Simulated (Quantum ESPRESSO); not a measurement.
**VS2: which magnetic order is lowest**

Wanted: the moments of VS2 and the energy of each order that was tried.

Calculated with Quantum ESPRESSO 7.5; PBE; plane waves with GBRV 1.5 PBE potentials, no spin-orbit coupling.

This is a report of a sequence of runs, with most program output left out.

### 1. Set-up

It takes space group P-3m1 (No. 164, trigonal). The conventional cell has a = 3.270 Å, b = 3.270 Å, c = 5.933 Å, α = 90.00°, β = 90.00°, γ = 120.00°. Nearest to V lie 6 S at 2.36 Å. Nearest to S lie 3 V at 2.36 Å. Farther neighbours and most contacts between anions are not listed.

The cell comes from Materials Project 2023-11-01, a database of computed structures, and need not be the stable phase.

### 2. Run 1, typed as ferro +

The signs are those of the starting moments on the seeded atoms, the atoms that are given a moment.

ASE passes magmoms on as starting_magnetization. pw.x reads values of 1 or more as Bohr magnetons; where all are smaller, it reads them as fractions of the valence charge.

Input file pw.py:

```python
from ase import Atoms
from ase.calculators.espresso import Espresso, EspressoProfile

atoms = Atoms(['V', 'S', 'S'],
    cell=[[3.26966523, 0.0, 0.0],
         [-1.63483261, 2.83161315, 0.0],
         [0.0, 0.0, 5.93307177]],
    scaled_positions=[[0.0, 0.0, 0.0],
         [0.66666667, 0.33333333, 0.76062333],
         [0.33333333, 0.66666667, 0.23937667]],
    pbc=True,
    magmoms=[2.0, 0.0, 0.0])
input_data = {
    'control': {'calculation': 'scf', 'prefix': 'pwscf', 'outdir': './tmp', 'disk_io': 'nowf', 'tprnfor': True, 'tstress': True},
    'system': {'ecutwfc': 40.0, 'ecutrho': 280.0, 'nbnd': 21, 'occupations': 'smearing', 'smearing': 'fd', 'degauss': 0.00367493, 'nspin': 2},
    'electrons': {'conv_thr': 6e-09, 'electron_maxstep': 150, 'mixing_beta': 0.3},
}
atoms.calc = Espresso(
    profile=EspressoProfile(command='mpirun -n 2 pw.x -nk 2', pseudo_dir='pseudo'),
    pseudopotentials={'V': 'v_pbe_v1.4.uspp.F.UPF', 'S': 's_pbe_v1.4.uspp.F.UPF'},
    input_data=input_data,
    kpts=(8, 8, 4),
    koffset=(0, 0, 0))
atoms.get_potential_energy()
energy = atoms.calc.results['free_energy']
print(f'free energy: {energy:.6f} eV')
print('site moments (muB):', atoms.get_magnetic_moments().round(3))
```

Started as:

```bash
> OMP_NUM_THREADS=1 python3 pw.py > pw.log
```

It took 28 s on 2 MPI ranks of Arm Neoverse V1, shared host; peak memory 0.33 GiB; 56 s of CPU time.

Spin moment in the atom's sphere by atom:

```csv
atom,spin moment in the atom's sphere (μB)
V1,0.625
S2,-0.034
S3,-0.034
```

Numbers from this step:

```
smearing term TS       : 0.01165 eV
pressure               : -0.8535 GPa
magnetization          : 0.674 μB
absolute magnetization : 0.882 μB
final state            : ferromagnetic
```

### 3. Run 2 (antiferro q=(0,1/2,1/2) +−)

This order needs a doubled cell of 6 atoms. The wavevector q is in fractions of the reciprocal vectors of the crystal's primitive cell, as the cells of these inputs are built from it; moments change sign between cells as cos(2π q·R).

Input file pw.py:

```python
from ase import Atoms
from ase.calculators.espresso import Espresso, EspressoProfile

atoms = Atoms(['V', 'V', 'S', 'S', 'S', 'S'],
    cell=[[3.26966523, 0.0, 0.0],
         [-3.26966523, 5.6632263, 0.0],
         [-1.63483261, 2.83161315, 5.93307177]],
    scaled_positions=[[0.0, 0.0, 0.0],
         [0.0, 0.5, 0.0],
         [0.66666667, 0.786355, 0.76062333],
         [0.66666667, 0.286355, 0.76062333],
         [0.33333333, 0.213645, 0.23937667],
         [0.33333333, 0.713645, 0.23937667]],
    pbc=True,
    magmoms=[2.0, -2.0, 0.0, 0.0, 0.0, 0.0])
input_data = {
    'control': {'calculation': 'scf', 'prefix': 'pwscf', 'outdir': './tmp', 'disk_io': 'nowf', 'tprnfor': True, 'tstress': True},
    'system': {'ecutwfc': 40.0, 'ecutrho': 280.0, 'nbnd': 35, 'occupations': 'smearing', 'smearing': 'fd', 'degauss': 0.00367493, 'nspin': 2},
    'electrons': {'conv_thr': 1.2e-08, 'electron_maxstep': 150, 'mixing_beta': 0.3},
}
atoms.calc = Espresso(
    profile=EspressoProfile(command='mpirun -n 2 pw.x -nk 2', pseudo_dir='pseudo'),
    pseudopotentials={'V': 'v_pbe_v1.4.uspp.F.UPF', 'S': 's_pbe_v1.4.uspp.F.UPF'},
    input_data=input_data,
    kpts=(8, 4, 4),
    koffset=(0, 0, 0))
atoms.get_potential_energy()
energy = atoms.calc.results['free_energy']
print(f'free energy: {energy:.6f} eV')
print('site moments (muB):', atoms.get_magnetic_moments().round(3))
```

Input file espresso.pwi:

```
&CONTROL
   calculation      = 'scf'
   tstress          = .true.
   tprnfor          = .true.
   outdir           = './tmp'
   prefix           = 'pwscf'
   disk_io          = 'nowf'
   pseudo_dir       = 'pseudo'
/
&SYSTEM
   nbnd             = 35
   ecutwfc          = 40.0
   ecutrho          = 280.0
   occupations      = 'smearing'
   degauss          = 0.00367493
   smearing         = 'fd'
   nspin            = 2
   starting_magnetization(1) = 2.0
   starting_magnetization(2) = -2.0
   starting_magnetization(3) = 0.0
   ntyp             = 3
   nat              = 6
   ibrav            = 0
/
&ELECTRONS
   electron_maxstep = 150
   conv_thr         = 1.2e-08
   mixing_beta      = 0.3
/
&IONS
/
&CELL
/
&FCP
/
&RISM
/
ATOMIC_SPECIES
V  50.9415 v_pbe_v1.4.uspp.F.UPF
V1 50.9415 v_pbe_v1.4.uspp.F.UPF
S  32.06 s_pbe_v1.4.uspp.F.UPF

K_POINTS automatic
8 4 4  0 0 0

CELL_PARAMETERS angstrom
3.26966523000000 0.00000000000000 0.00000000000000
-3.26966523000000 5.66322630000000 0.00000000000000
-1.63483261000000 2.83161315000000 5.93307177000000

ATOMIC_POSITIONS angstrom
V  0.0000000000 0.0000000000 0.0000000000  
V1 -1.6348326150 2.8316131500 0.0000000000  
S  -1.6348325948 6.6070973406 4.5128328068  
S  0.0000000202 3.7754841906 4.5128328068  
S  -0.0000000152 1.8877421094 1.4202389632  
S  -1.6348326302 4.7193552594 1.4202389632
```

Started as:

```bash
> OMP_NUM_THREADS=1 python3 pw.py > pw.log
```

Run time: 6.7 min. Hardware: 2 MPI ranks; peak memory 0.63 GiB; 13 min of CPU time.

Spin moment in the atom's sphere by atom:

```csv
atom,spin moment in the atom's sphere (μB)
V1,0.0035
V2,-0.0033
S3,0.0000
S4,-0.0001
S5,0.0000
S6,-0.0001
```

Read from the output:

```yaml
smearing_term_ts: 0.05769 eV
pressure: -1.719 GPa
magnetization: 0 μB
absolute_magnetization: 0.009 μB
final_state: non-magnetic
```

### 4. Run 3 (antiferro q=(0,0,1/2) +−)

The cell is doubled to 6 atoms to hold this order.

pw.py, as its differences from that of step 3:

```diff
@@ -5,10 +5,10 @@
     cell=[[3.26966523, 0.0, 0.0],
-         [-3.26966523, 5.6632263, 0.0],
-         [-1.63483261, 2.83161315, 5.93307177]],
+         [-1.63483261, 2.83161315, 0.0],
+         [0.0, 0.0, 11.86614354]],
     scaled_positions=[[0.0, 0.0, 0.0],
-         [0.0, 0.5, 0.0],
-         [0.66666667, 0.786355, 0.76062333],
-         [0.66666667, 0.286355, 0.76062333],
-         [0.33333333, 0.213645, 0.23937667],
-         [0.33333333, 0.713645, 0.23937667]],
+         [0.0, 0.0, 0.5],
+         [0.66666667, 0.33333333, 0.38031166],
+         [0.66666667, 0.33333333, 0.88031166],
+         [0.33333333, 0.66666667, 0.11968834],
+         [0.33333333, 0.66666667, 0.61968834]],
     pbc=True,
@@ -24,3 +24,3 @@
     input_data=input_data,
-    kpts=(8, 4, 4),
+    kpts=(8, 8, 2),
     koffset=(0, 0, 0))
```

Started as:

```bash
> OMP_NUM_THREADS=1 python3 pw.py > pw.log
```

It took 89 s on 2 MPI ranks; peak memory 0.5 GiB; 3 min of CPU time.

Spin moment in the atom's sphere by atom:

```csv
atom,spin moment in the atom's sphere (μB)
V1,0.576
V2,-0.576
S3,0.031
S4,-0.031
S5,-0.031
S6,0.031
```

Numbers from this step:

```yaml
smearing_term_ts: 0.02150 eV
pressure: -1.037 GPa
magnetization: 0 μB
absolute_magnetization: 1.628 μB
final_state: antiferromagnetic
```

### 5. Run 4 (antiferro q=(0,1/2,0) +−)

This order needs a doubled cell of 6 atoms.

pw.py, as its differences from that of step 4:

```diff
@@ -5,10 +5,10 @@
     cell=[[3.26966523, 0.0, 0.0],
-         [-1.63483261, 2.83161315, 0.0],
-         [0.0, 0.0, 11.86614354]],
+         [-3.26966523, 5.6632263, 0.0],
+         [0.0, 0.0, 5.93307177]],
     scaled_positions=[[0.0, 0.0, 0.0],
-         [0.0, 0.0, 0.5],
-         [0.66666667, 0.33333333, 0.38031166],
-         [0.66666667, 0.33333333, 0.88031166],
-         [0.33333333, 0.66666667, 0.11968834],
-         [0.33333333, 0.66666667, 0.61968834]],
+         [0.0, 0.5, 0.0],
+         [0.66666667, 0.16666666, 0.76062333],
+         [0.66666667, 0.66666667, 0.76062333],
+         [0.33333333, 0.33333334, 0.23937667],
+         [0.33333333, 0.83333334, 0.23937667]],
     pbc=True,
@@ -24,3 +24,3 @@
     input_data=input_data,
-    kpts=(8, 8, 2),
+    kpts=(8, 4, 4),
     koffset=(0, 0, 0))
```

Started as:

```bash
> OMP_NUM_THREADS=1 python3 pw.py > pw.log
```

It took 6.3 min on 2 MPI ranks; peak memory 0.59 GiB.

Numbers from this step:

```
smearing term TS       : 0.05583 eV
pressure               : -1.718 GPa
magnetization          : 0 μB
absolute magnetization : 0 μB
final state            : non-magnetic
largest moment         : 0 μB
```

### 6. Run 5, typed as no spin polarisation

Input file pw.py:

```python
from ase import Atoms
from ase.calculators.espresso import Espresso, EspressoProfile

atoms = Atoms(['V', 'S', 'S'],
    cell=[[3.26966523, 0.0, 0.0],
         [-1.63483261, 2.83161315, 0.0],
         [0.0, 0.0, 5.93307177]],
    scaled_positions=[[0.0, 0.0, 0.0],
         [0.66666667, 0.33333333, 0.76062333],
         [0.33333333, 0.66666667, 0.23937667]],
    pbc=True)
input_data = {
    'control': {'calculation': 'scf', 'prefix': 'pwscf', 'outdir': './tmp', 'disk_io': 'nowf', 'tprnfor': True, 'tstress': True},
    'system': {'ecutwfc': 40.0, 'ecutrho': 280.0, 'nbnd': 20, 'occupations': 'smearing', 'smearing': 'fd', 'degauss': 0.00367493},
    'electrons': {'conv_thr': 6e-09, 'electron_maxstep': 150, 'mixing_beta': 0.3},
}
atoms.calc = Espresso(
    profile=EspressoProfile(command='mpirun -n 2 pw.x -nk 2', pseudo_dir='pseudo'),
    pseudopotentials={'V': 'v_pbe_v1.4.uspp.F.UPF', 'S': 's_pbe_v1.4.uspp.F.UPF'},
    input_data=input_data,
    kpts=(8, 8, 4),
    koffset=(0, 0, 0))
atoms.get_potential_energy()
energy = atoms.calc.results['free_energy']
print(f'free energy: {energy:.6f} eV')
```

Started as:

```bash
> OMP_NUM_THREADS=1 python3 pw.py > pw.log
```

The job ended after 14 s (2 MPI ranks; peak memory 0.3 GiB; 27 s of CPU time).

Numbers from this step:

| Property | Result |
| --- | --- |
| smearing term TS | 0.02792 eV |
| pressure | -1.720 GPa |
| final state | non-magnetic (no spin polarisation) |

### 7. Energies of the orders

An order is kept where moments of 0.15 μB or more survive with the typed signs; meshes match where a doubled cell samples the same k points as the first cell.

Orders:

```csv
start,final state,typed order kept,energy over the lowest (meV a seeded atom),largest site moment (μB),net moment (μB a cell of the first run),mesh matched,CPU time (s)
ferro +,ferromagnetic,yes,1.93,0.6248,0.6738,yes,55.61
"antiferro q=(0,1/2,1/2) +-",non-magnetic,no,24.48,0.003463,0,no,808.2
"antiferro q=(0,0,1/2) +-",antiferromagnetic,yes,0,0.576,0,yes,177
"antiferro q=(0,1/2,0) +-",non-magnetic,no,24.48,9.58e-4,0,yes,754.6
no spin polarisation,non-magnetic,-,24.44,0,0,yes,27.14
```

### 8. Outcome

```json
{"lowest state found": "antiferromagnetic (from antiferro q=(0,0,1/2) +-)", "largest site moment": "0.576 μB", "next state with moments": "ferromagnetic, 1.93 meV a seeded atom higher", "state without moments": "24.4 meV a seeded atom higher"}
```

The two lowest states lie so close that the mesh, the smearing, the functional or spin–orbit coupling could swap them. At this level spin polarisation gains little. 2 starts lost their moments. The k meshes of the cells are not all equivalent, which blurs small differences. This is the lowest of 5 collinear or spinless starts, no proof of the ground state. No Hubbard term acts here. In such compounds local and semilocal functionals without one often delocalise the d electrons, and can shrink or lose moments and miss the size, sign and order of the couplings.

[Logs and program files are shortened in this print: banners, set-up blocks, solver, clock and traceback lines can be left out without a mark of their own.]

[Logs are printed without paths, hosts, clocks, repeated set-up lines and the standing remarks that a program may print on its own settings, such as how far it seeks lower states.]

[Hosts, paths, dates, database ids (printed as entryN), source tags and the programs' standing remarks are cut or masked in the printed files.]

[Where a cell is said to come from a database of computed structures, the database is the Materials Project.]
